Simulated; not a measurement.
## GaCo (Pm-3m): heat capacity C_V against temperature, fitted and tested on a withheld row

System: GaCo (Pm-3m), 1 Ga and 1 Co in the cell. Cell as run: a = 2.840, b = 2.840, c = 2.840 Å, angles 90.0, 90.0, 90.0°, 2 atoms. From the study “Lattice dynamics of GaCo (Pm-3m)”.

Method: DFT PBEsol, scalar-relativistic, plane waves, PAW; PAW set soft_1. Settings shared by all rows: cutoff 420 eV, 16×16×16 k-mesh, 4×4×4 q-mesh, Methfessel-Paxton occupations, smearing width 0.2 eV, PAW set soft 1. The program's warnings: eigensolver not converged. Some magnetic starts kept moments in single points, but the one carried on lost them, and the others were not relaxed, so the runs shown are non-magnetic; if the real compound is magnetic, its cell and modes can differ much. The phonon runs are without spin polarisation, although Co often carries a moment. A phonon run warned that its eigensolver left some bands unconverged in a pass. These are harmonic frequencies at zero temperature: anharmonic shifts, linewidths and thermal expansion are left out.

Harmonic thermodynamic functions per atom, from the density of states. Interpolated from a 4×4×4 q mesh.

The table, with one value held back:

| temperature (K) | heat capacity C_V (J/mol-atom/K) |
| --- | --- |
| 0 | 0.00 |
| 50 | 4.27 |
| 100 | 13.73 |
| 200 | 21.11 |
| 300 | 23.12 |
| 400 | ? |
| 500 | 24.26 |
| 600 | 24.47 |
| 700 | 24.59 |
| 800 | 24.67 |
| 900 | 24.73 |
| 1000 | 24.77 |

Choose a law, fit it, and give the withheld heat capacity C_V (temperature = 400 K).

**Law.** At high temperature the harmonic heat capacity approaches 3R as C_V = 3R (1 − Θ²/20T² + b/T⁴), a parabola in 1/T², with Θ the second-moment Debye temperature. Only rows above 0.85 × 3R are used. In symbols, C_V = c0 + c1 w + c2 w², w = 10⁴/T², with heat capacity C_V in J/mol-atom/K.

**Fit.** Least squares on 7 rows gives c0 = 24.942, c1 = -17.3641 and c2 = 8.6917.

| temperature (K) | w | computed | fit | computed − fit |
| --- | --- | --- | --- | --- |
| 300 | 0.11111 | 23.12 | 23.120 | 0.000 |
| 500 | 0.04 | 24.26 | 24.261 | -0.001 |
| 600 | 0.027778 | 24.47 | 24.466 | 0.004 |
| 700 | 0.020408 | 24.59 | 24.591 | -0.001 |
| 800 | 0.015625 | 24.67 | 24.673 | -0.003 |
| 900 | 0.012346 | 24.73 | 24.729 | 0.001 |
| 1000 | 0.01 | 24.77 | 24.769 | 0.001 |

The intercept, 24.94, stands against 3R = 24.94 J/(mol K). From the linear term, Θ = √(−20 × 10⁴ c1 / c0) = 373 K.

**Prediction.** At temperature = 400 K, w = 0.0625, so the law predicts 23.891 J/mol-atom/K. The computed value is 23.89 J/mol-atom/K, within one unit of its last digit of the prediction. The row lies between fitted rows, so this is an interpolation. The miss is of the size of the rounding of the printed values.

Run time: 8.3 min on 4 threads of Arm Neoverse V1, shared host (DFPT phonons, PBEsol, GaCo, 2 atoms, k-mesh 16×16×16, cutoff 420 eV, q-mesh 4×4×4).

[Hosts, paths, dates, database ids (printed as entryN), source tags and the programs' standing remarks are cut or masked in the printed files.]
